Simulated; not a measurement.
# GaN (P6_3mc): ε∞ across the axis, mean against k divisions along a1, fitted and tested on a withheld row

The database entry behind the starting cell differs from later determinations by our own check (about 0.3 % short, ideal inner coordinate), so it need not match the best structure at ambient conditions.

System: GaN (P6_3mc), 2 N and 2 Ga in the cell. Cell as run: a = 3.152, b = 3.152, c = 5.138 Å, angles 90.0, 90.0, 120.0°, 4 atoms. From the study “GaN (P6_3mc): the dielectric response against the k mesh”.

Method: DFT LDA, scalar-relativistic, plane waves, PAW; PAW set soft_1. Settings shared by all rows: cutoff 420 eV. The highest mode without the field stays within 1 cm⁻¹ of its last value from 6 divisions on. The PAW files were made for PBE; the program adapts parts of them to the functional of the run, but their partial waves stay those of PBE, an approximation that was not tested in this session. Only the zone centre was solved, so an instability at another wavevector cannot show here.

One cell throughout; the field response is solved on the k mesh of the run itself. The axis is the Cartesian z axis of the cell.

The table, with one value held back:

```
k divisions along a1  ε∞ across the axis, mean
                   4                    5.2443
                   6                         ?
                   8                    5.5840
                  10                    5.6070
                  12                    5.6152
                  14                    5.6183
                  16                    5.6195
```

What ε∞ across the axis, mean should the row at k divisions along a1 = 6 hold? Fit a suitable law to the other rows.

**Law.** In an insulator the error of a k mesh falls about exponentially with the number of divisions N, so ε∞ is a straight line in u = exp(−N/N₀); trying N₀ in steps of 0.1 on the rows given, the residuals are least at N₀ = 2. Only rows from 6 divisions up are used. In symbols, ε∞ = c0 + c1 u.

**Fit.** Least squares on 5 rows: the means are 0.00575601 for u and 5.6088 for the value; the sums about the means are Sxx = 2.2231e-4 and Sxy = -4.3825e-4. So c1 = Sxy/Sxx = -1.97138 and c0 = 5.6088 − c1 × 0.00575601 = 5.62015.

```csv
k divisions along a1,computed,fit,computed − fit
8,5.5840,5.58404,-0.00004
10,5.6070,5.60687,0.00013
12,5.6152,5.61526,-0.00006
14,5.6183,5.61835,-0.00005
16,5.6195,5.61949,0.00001
```

The intercept, 5.6201, is this law's estimate for an infinitely dense mesh; one exponential need not hold in the tail.

**Prediction.** At k divisions along a1 = 6 the law predicts 5.52200. The computed value is 5.5026, 0.01940 below the prediction (0.4 % of it). The row lies beyond the fitted rows, so this is an extrapolation. The miss is 270 times the rms residual of the fit, 0.00007.

So the prediction fails: the law follows the fitted rows but not this one.

Wall times in the study that this comes from, which may hold more runs than are used here (LDA, GaN, 4 atoms, cutoff 420 eV), all on 8 threads of Arm Neoverse N1, shared host:

| run | k-mesh | runs | wall time |
| --- | --- | --- | --- |
| cell relaxation | 12×12×6 | 2 | 4.3 to 14 s each |
| DFPT phonons | 4×4×2 | 1 | 4.7 s |
| DFPT phonons | 6×6×3 | 1 | 10 s |
| DFPT phonons | 8×8×4 | 1 | 19 s |
| DFPT phonons | 10×10×5 | 1 | 35 s |
| DFPT phonons | 12×12×6 | 1 | 59 s |
| DFPT phonons | 14×14×7 | 1 | 92 s |
| DFPT phonons | 16×16×8 | 1 | 2.2 min |

[Logs are printed without paths, hosts, clocks, repeated set-up lines and the standing remarks that a program may print on its own settings, such as how far it seeks lower states.]

[Hosts, paths, dates, database ids (printed as entryN), source tags and the programs' standing remarks are cut or masked in the printed files.]
